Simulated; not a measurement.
# B_C (+1) in a 108-atom cell of SiC (P6_3mc), part 2 of 2

One charge state (+1) of a substitutional impurity in SiC (P6_3mc), run in a cell of 108 host atoms with 1 C taken out and 1 B put in.

Plane-wave PAW DFT, r2SCAN and HSE06; relaxation and single points of a defect supercell at fixed charge in a uniform background.

So far: The structure; Geometry, r2SCAN.

In doubt: a hybrid run on one k-point, which bears on gaps, levels and energies.

### 3. Geometry, HSE06

Level of this step: plane-wave PAW DFT, HSE06; relaxation of all atoms of a supercell at fixed charge in a uniform background; PAW set soft_1.

A change of functional changes the forces, most of all where a carrier localises, so the structure is relaxed again under HSE06.

The input, qp1.hrelax/input.yaml:

```yaml
crystal:
  checkpoint: "../qp1.relax.run"
  host: checkpoint
total_charge: 1
basis:
  ecutwfc: 420
  xc_grid: 2
hamiltonian:
  xc: hse06
  pseudopotentials: { kind: paw, paw: { folder: soft_1 } }
kpoints:
  mp_grid: { grid: [1, 1, 1], shift: [0.25, 0.25, 0.25] }
scf:
  occupations: { method: fixed }
  max_iter: 80
output:
  forces: true
  charged_corrections:
    epsilon: [7.09, 7.09, 7.35]
    static_epsilon: [10.43, 10.43, 10.95]
    defect_position: [0.555556, 0.444444, 0.541529]
relax:
  f_tol: 0.03
  max_steps: 40
  escape_saddle: false
checkpoint:
  write: "../qp1.hrelax.run"
  compress: false
  write_wavefunctions: true
  write_every: 100000
```

On the command line:

```
$ dft run input.yaml --threads 8 --pin off --max-ram 18841MiB --backend cpu --events-out ev --progress --plain --runs-dir out
```

Numbers of over 12 decimals in the logs are rounded to 6 here.

The log of the run:

```text
[...]
Warning: kpoints.mp_grid.shift: disabling space-group detection — at a shift other than 0 and half a step a hybrid functional's run that is held to the crystal's symmetry can end above its lowest state, and by default nothing tells of it, so the full k-mesh [...]
crystal.checkpoint: the structure is that of <dir>, a `relax` run, at its step 17: its result, under r2scan at a charge of 1 e; 108 atoms read, 0 with a starting moment; this deck's functional is hse06; no density is read with it (checkpoint.read); [...]
exact exchange: scf.exx.singularity resolves to wigner_seitz, which cuts the screened interaction at the faces of the exchange supercell's Wigner-Seitz cell, so that each pair interacts once, at the shortest of its separations (the periodic images that this [...]
[...]
davidson cushion auto → on  (no smearing: the cushion is to keep the highest requested band from converging to the state above it; pin scf.eigensolver.cushion to override)
Crystal: 108 atoms, lattice volume = 1116.095 Å³
Basis set: ecut = 420 eV, 21747 PW (Γ), exchange–correlation on 128×128×216 points (8 copies of the dense FFT grid, shifted against one another)
Bands: 323, of which v1, the nominal top of the filled ones, is band 215 counted from 1 (214 counted from 0)
Symmetry: 1 space group operations
k-points: 1
[...]
SCF iter   1: F=—  HF=-47902.290141 eV  |F-HF|=—  |Δ(HF+E_count)|=         —  Δρ=1.37e-1  dr2=2.58e2  ethr=1.00e-1  ⟨swp⟩=6.0  Hψ=1282  notcnv=0
[...]
SCF iter  17: F=-47822.975524 eV  HF=-47822.975524 eV  |F-HF|=3.81e-8  |Δ(HF+E_count)|=   9.25e-9  Δρ=1.37e-6  dr2=4.69e-8  ethr=3.10e-11  ⟨swp⟩=6.0  Hψ=838  notcnv=0
SCF 1 converged in 17 iterations: F = -47822.975524 eV  dr2 = 4.69e-8
[...]
Exchange kernel: α = 0.2500, screened, ω = 0.2079 Å⁻¹, Wigner–Seitz truncation, v(0) = 889.3180 eV·Å³, q-mesh 1×1×1, nearest image of the exchange supercell L = 9.24 Å, pair-density grid 40×40×72, without the augmentation charges, whose exchange is taken in [...]
Frozen-core exchange: fock
[...]
SCF iter  13: F=-47857.040404 eV  HF=-47857.040419 eV  |F-HF|=1.43e-5  |Δ(HF+E_count)|=   1.54e-5  Δρ=2.21e-5  dr2=1.87e-5  ethr=7.41e-9  ⟨swp⟩=5.0  Hψ=1081  notcnv=0
SCF 2 stopped early in 13 iterations: F = -47857.040404 eV  dr2 = 1.87e-5
  Residual-converged pass: ⟨swp⟩=3.0  Hψ=818  notcnv=0  max |occ|·‖R‖ = 6.6e-6 eV (tolerance 6.7e-6 eV)  dr2=1.88e-5  dr2_onsite=8.93e-8  max |Δocc| = 0.0e0
hybrid outer 1: dexx = +1.623e-1 eV, tail = 7.60e-5 eV
SCF iter   1: F=—  HF=-47857.039537 eV  |F-HF|=—  |Δ(HF+E_count)|=         —  Δρ=2.23e-5  dr2=1.10e-5  ethr=8.84e-8  ⟨swp⟩=4.0  Hψ=734  notcnv=0
[...]
SCF iter   5: F=-47857.039539 eV  HF=-47857.039539 eV  |F-HF|=4.42e-8  |Δ(HF+E_count)|=   2.92e-7  Δρ=3.08e-6  dr2=8.19e-8  ethr=3.51e-10  ⟨swp⟩=4.0  Hψ=794  notcnv=0  defer=14
SCF 3 converged in 5 iterations: F = -47857.039539 eV  dr2 = 8.19e-8
[...]
hybrid outer 2: dexx = +4.045e-6 eV, tail = 1.69e-7 eV, Δε = 1.41e-3 eV (about 9.95e-5 eV left of the loop's levels), ΔF = 6.09e-3 eV/Å (tail 9.44e-4)
WARN: the filled states extend beyond the cell (their overlap across the Brillouin zone is 0.226, against 0 in a metal and nearly 1 for localised states). With one k-point a hybrid's gap, moments and forces can then be wrong. [...]
relax step   1: F+E_penalty+E_count = -47857.03953859 eV  Δ(F+E_penalty+E_count) = +0.000e0 eV  max|allowed force component| = 5.579e-1 eV/Å  Δτ_max = 0.0000 Å  (35 SCF iters, accepted)
[...]
relax step   2: F+E_penalty+E_count = -47857.06763085 eV  Δ(F+E_penalty+E_count) = -2.809e-2 eV  max|allowed force component| = 4.303e-1 eV/Å  Δτ_max = 0.0178 Å  (9 SCF iters, dr2 threshold 1.95e-5 eV, accepted)
relax step   3: F+E_penalty+E_count = -47857.09904836 eV  Δ(F+E_penalty+E_count) = -3.142e-2 eV  max|allowed force component| = 1.313e-1 eV/Å  Δτ_max = 0.0663 Å  (14 SCF iters, dr2 threshold 1.16e-5 eV, accepted)
relax step   4: F+E_penalty+E_count = -47857.10285130 eV  Δ(F+E_penalty+E_count) = -3.803e-3 eV  max|allowed force component| = 7.880e-2 eV/Å  Δτ_max = 0.0161 Å  (15 SCF iters, dr2 threshold 1.61e-6 eV, accepted)
relax step   5: F+E_penalty+E_count = -47857.10489860 eV  Δ(F+E_penalty+E_count) = -2.047e-3 eV  max|allowed force component| = 6.217e-2 eV/Å  Δτ_max = 0.0140 Å  (16 SCF iters, accepted)
relax step   6: F+E_penalty+E_count = -47857.10551582 eV  Δ(F+E_penalty+E_count) = -6.172e-4 eV  max|allowed force component| = 3.290e-2 eV/Å  Δτ_max = 0.0078 Å  (14 SCF iters, dr2 threshold 1.39e-6 eV, accepted)
[...]
relax step   7: F+E_penalty+E_count = -47857.10564748 eV  Δ(F+E_penalty+E_count) = -1.317e-4 eV  max|allowed force component| = 5.210e-3 eV/Å  Δτ_max = 0.0027 Å  (12 SCF iters, accepted)
hybrid SCF converged: 2 outer / 12 inner (+0 warm-up), last move |dexx| = 4.07e-9 eV, tail = 4.21e-8 eV
Stability not checked: this state was not tested for a lower state beside it, because the functional holds exact exchange (a hybrid, or Hartree-Fock), whose exchange loop this test does not read (fock_operator; see scf.lower_state_search)
Free energy (F): -47857.105647 eV
[...]
Internal energy: -47857.105647 eV  (E = F + TS)
E sigma→0 (E₀):  -47857.105647 eV
Fermi energy:    8.672384 eV
[...]
--- Forces (eV/Å), atoms counted from 1 ---
  atom   1  Si     0.00050004     0.00117988    -0.00024607
  atom   2  Si    -0.00059969    -0.00151292     0.00053730
  [... 44 atoms left out ...]
  atom  47  C      0.00127765    -0.00361296     0.00260530
  [... 3 atoms left out ...]
  atom  51  Si    -0.00117180     0.00069917    -0.00115480
  [... 1 atom left out ...]
  atom  53  Si    -0.00054252    -0.00521015    -0.00283640
  [... 3 atoms left out ...]
  atom  57  C     -0.00175297     0.00127182     0.00126431
  [... 1 atom left out ...]
  atom  59  B      0.00110818    -0.00023933     0.00295739
  [... 29 atoms left out ...]
  atom  89  Si    -0.00459079     0.00175840    -0.00007900
  [... 2 atoms left out ...]
  atom  92  C      0.00078207    -0.00033411    -0.00281235
  [... 2 atoms left out ...]
  atom  95  C      0.00358674     0.00104234     0.00277690
  [... 5 atoms left out ...]
  atom 101  Si     0.00272437     0.00295049    -0.00151421
  [... 5 atoms left out ...]
  atom 107  C      0.00115715    -0.00033113     0.00269224
  [... 1 atom left out ...]
  max |Σ_I F_I| component: 5.80e-5 eV/Å
[...]
--- Band table (eV) ---
[...]
guard bands above this table: 30 of the run's 323 bands. The solve was not asked for them (output.publish_guard_bands: true or output.eigenvalues: true publishes all)
--- Relaxed structure (7 steps of the walk, 7 accepted, 0 SCFs on fresh bases) ---
  F+E_penalty+E_count = -47857.10564748 eV   max|allowed force component| = 5.210e-3 eV/Å
  atoms:
    - { symbol: Si, position: [0.111748, 0.220710, 0.833498] }
    - { symbol: Si, position: [0.219779, 0.110267, 0.331099] }
    [... 44 atoms left out ...]
    - { symbol: C, position: [0.552460, 0.111374, 0.542917] }
    [... 3 atoms left out ...]
    - { symbol: Si, position: [0.559296, 0.440144, 0.673511] }
    [... 1 atom left out ...]
    - { symbol: Si, position: [0.322864, 0.323887, 0.495667] }
    [... 3 atoms left out ...]
    - { symbol: C, position: [0.444671, 0.554728, 0.709133] }
    [... 1 atom left out ...]
    - { symbol: B, position: [0.544350, 0.455287, 0.546232] }
    [... 29 atoms left out ...]
    - { symbol: Si, position: [0.675518, 0.323733, 0.496488] }
    [... 2 atoms left out ...]
    - { symbol: C, position: [0.665102, 0.334562, 0.374957] }
    [... 2 atoms left out ...]
    - { symbol: C, position: [0.888059, 0.447108, 0.542906] }
    [... 5 atoms left out ...]
    - { symbol: Si, position: [0.675512, 0.676717, 0.495731] }
    [... 5 atoms left out ...]
    - { symbol: C, position: [0.891800, 0.781079, 0.541650] }
    [... 1 atom left out ...]
```

Elapsed: 26 min, on 8 threads of Arm Neoverse V1, shared host; peak memory 3.5 GiB.

Step by step:

| step | energy less that of the first step (eV) | largest force component (eV/Å) |
| --- | --- | --- |
| 1 | 0.0000 | 0.5579 |
| 2 | -0.0281 | 0.4303 |
| 3 | -0.0595 | 0.1313 |
| 4 | -0.0633 | 0.0788 |
| 5 | -0.0654 | 0.0622 |
| 6 | -0.0660 | 0.0329 |
| 7 | -0.0661 | 0.0052 |

The atoms that moved most (Å):

| atom | dx | dy | dz | length |
| --- | --- | --- | --- | --- |
| Si89 | 0.062 | -0.032 | -0.043 | 0.082 |
| B59 | -0.060 | 0.033 | 0.039 | 0.079 |
| Si101 | 0.020 | 0.019 | -0.016 | 0.032 |
| Si51 | -0.014 | 0.006 | 0.025 | 0.030 |
| Si53 | -0.010 | -0.024 | -0.012 | 0.029 |
| C57 | -0.007 | 0.004 | 0.013 | 0.016 |
| C71 | 0.007 | -0.012 | 0.003 | 0.014 |
| Si49 | -0.010 | 0.007 | 0.007 | 0.014 |

The largest force component ends at 0.0052 eV/Å, within the tolerance of 0.03 eV/Å. The energy fell by 0.07 eV.

Neighbours of B59 at the end:

| atom | distance (Å) |
| --- | --- |
| Si101 | 1.938 |
| Si51 | 1.938 |
| Si53 | 1.939 |
| Si89 | 2.232 |
| C57 | 2.931 |
| C23 | 2.944 |
| C71 | 2.944 |
| C107 | 3.115 |
| C11 | 3.115 |
| C93 | 3.137 |
| C45 | 3.138 |
| C104 | 3.151 |
| C56 | 3.151 |

### 4. Levels and charges at this geometry

This run also reports how far each state near the gap is spread.

The input, qp1.hybq/input.yaml:

```yaml
crystal:
  checkpoint: "../qp1.hrelax.run"
  host: checkpoint
total_charge: 1
basis:
  ecutwfc: 420
  xc_grid: 2
hamiltonian:
  xc: hse06
  pseudopotentials: { kind: paw, paw: { folder: soft_1 } }
kpoints:
  mp_grid: { grid: [1, 1, 1], shift: [0.25, 0.25, 0.25] }
scf:
  occupations: { method: fixed }
  max_iter: 80
output:
  forces: true
  charged_corrections:
    epsilon: [7.09, 7.09, 7.35]
    static_epsilon: [10.43, 10.43, 10.95]
    defect_position: [0.555556, 0.444444, 0.541529]
  eigenvalues: true
  eigenstates: { localisation: true }
  populations: true
checkpoint:
  read: "../qp1.hrelax.run"
  write: "../qp1.hybq.run"
  compress: false
  write_wavefunctions: false
  write_every: 100000
```

The log of the run:

```text
[...]
Crystal: 108 atoms, lattice volume = 1116.095 Å³
Basis set: ecut = 420 eV, 21747 PW (Γ), exchange–correlation on 128×128×216 points (8 copies of the dense FFT grid, shifted against one another)
Bands: 323, of which v1, the nominal top of the filled ones, is band 215 counted from 1 (214 counted from 0)
Symmetry: 1 space group operations
k-points: 1
[...]
Stability of the state it starts from, as read at its close in the unpolarized treatment: not read, because the functional holds exact exchange (a hybrid, or Hartree-Fock), whose exchange loop this test does not read (fock_operator)
[...]
Frozen-core exchange: fock
[...]
SCF iter   2: F=-47857.105647 eV  HF=-47857.105648 eV  |F-HF|=5.88e-8  |Δ(HF+E_count)|=   5.14e-9  Δρ=8.18e-7  dr2=6.14e-8  ethr=6.17e-12  ⟨swp⟩=5.0  Hψ=1015  notcnv=0
SCF 1 converged in 2 iterations: F = -47857.105647 eV  dr2 = 6.14e-8
[...]
atom  92  C      0.00080456    -0.00034803    -0.00281486
  [... 2 atoms left out ...]
  atom  95  C      0.00360206     0.00107053     0.00280545
  [... 5 atoms left out ...]
  atom 101  Si     0.00271112     0.00296586    -0.00151177
[...]
max |Σ_I F_I| component: 2.20e-5 eV/Å
[...]
F Makov-Payne    = n/a  (the rows are of the electrons' constant alone; dft place-levels tells what screens the charge)
[...]
--- Band table (eV) ---
[...]
--- Löwdin populations: 108 sites ---
  site symbol       q [e]
     0     Si      2.9511
     1     Si      2.9484
[...]
46      C      4.9058
[...]
50     Si      3.0662
  [... 1 atom left out ...]
    52     Si      3.0618
[...]
56      C      4.8976
  [... 1 atom left out ...]
    58      B      3.7359
[...]
70      C      4.8931
[...]
88     Si      2.9671
  [... 2 atoms left out ...]
    91      C      4.9206
  [... 2 atoms left out ...]
    94      C      4.9043
  [... 5 atoms left out ...]
   100     Si      3.0627
  [... 7 atoms left out ...]
  spilling = 0.009870 (of n_electrons = 430.000000)
[key lines of the parts left out:]
Free energy (F): -47857.105647 eV
Fermi energy:    8.672374 eV
```

The job ended after 2.8 min (8 threads; peak memory 3.8 GiB).

States next to the filling edge at the first k-point, on the run's own zero (eigenstates.tsv). The participation number counts the atoms that a state is spread over, of 108; bands count from 0.

| spin | band | energy (eV) | occupation | participation | largest share on | share |
| --- | --- | --- | --- | --- | --- | --- |
| both | 209 | 8.161 | 2.00 | 63.7 | C10 | 0.04 |
| both | 210 | 8.206 | 2.00 | 53.4 | B59 | 0.08 |
| both | 211 | 8.367 | 2.00 | 66.5 | C43 | 0.03 |
| both | 212 | 8.421 | 2.00 | 67.3 | C79 | 0.03 |
| both | 213 | 8.500 | 2.00 | 64.1 | B59 | 0.05 |
| both | 214 | 8.672 | 2.00 | 44.1 | B59 | 0.10 |
| both | 215 | 9.593 | 0.00 | 9.7 | B59 | 0.26 |
| both | 216 | 12.312 | 0.00 | 96.1 | Si75 | 0.02 |
| both | 217 | 12.332 | 0.00 | 101.0 | Si52 | 0.02 |
| both | 218 | 12.599 | 0.00 | 95.7 | Si64 | 0.02 |
| both | 219 | 12.642 | 0.00 | 97.4 | Si4 | 0.02 |

Under HSE06 at one point at (¼, ¼, ¼), the highest filled state is spread over 44 of 108 atoms, and the lowest empty one, 0.92 eV above it, is spread over 10 of 108 atoms.

Löwdin populations of the atoms near the centre, and their excess over far atoms of the same element, which can also hold differences between inequivalent host sites (the log counts sites from 0):

| atom | distance from the centre (Å) | electrons | excess |
| --- | --- | --- | --- |
| B59 | 0.19 | 3.736 | - |
| Si101 | 1.98 | 3.063 | 0.103 |
| Si53 | 1.99 | 3.062 | 0.102 |
| Si51 | 2.00 | 3.066 | 0.107 |
| Si89 | 2.04 | 2.967 | 0.008 |
| C95 | 3.06 | 4.904 | -0.046 |
| C47 | 3.06 | 4.906 | -0.044 |
| C92 | 3.07 | 4.921 | -0.029 |

### 5. Results

```
charge                                                                 : +1
total moment                                                           : none, the run has no spin polarisation
energy over the lowest state of this charge, uncorrected               : 0.08 eV
energy gained in the first finished relaxation of this state as set up : 3.75 eV, from the randomly displaced start
largest displacement from the ideal sites (HSE06)                      : 0.19 Å, counted against the far atoms
neighbours of B59 (HSE06)                                              : Si 1.94, Si 1.94, Si 1.94, Si 2.23, C 2.93, C 2.94, C 2.94 Å
move of B59 off its site                                               : 0.19 Å
highest filled state at the first k-point                              : spread over 44 of 108 atoms
lowest empty state at the first k-point                                : 0.92 eV above it, spread over 10 of 108 atoms
```

What this shows: At charge +1 the cell relaxes by 3.75 eV from its start (a figure that depends in part on that start) in its first finished relaxation; after the last one (HSE06) atoms stand up to 0.19 Å from the ideal sites; at the first k-point the highest filled state is spread over 44 of 108 atoms and the lowest empty one lies 0.92 eV above it. Another run of this charge, with another spin or start, lies 0.08 eV lower under HSE06 at one point at (¼, ¼, ¼), a margin that sampling or further relaxation can turn. The energy fell by 3.754 eV from the randomly displaced start; against the sites as typed, B59 ends farthest off, by 0.11 Å, once the mean shift is taken out. Under HSE06, first to last step the energy falls by 0.066 eV; the largest move, 0.08 Å, is that of Si89. Keep in mind: one k-point off the zone centre stands for the whole zone.

[Logs are printed without paths, hosts, clocks, repeated set-up lines and the standing remarks that a program may print on its own settings, such as how far it seeks lower states.]

[Hosts, paths, dates, database ids (printed as entryN), source tags and the programs' standing remarks are cut or masked in the printed files.]

[A defect's name tells the site on which it was built; relaxed atoms can leave that site.]

[For some hosts the program warned that the k-mesh of the response run may be too coarse for force constants and the static dielectric constant; such warnings are not shown here.]
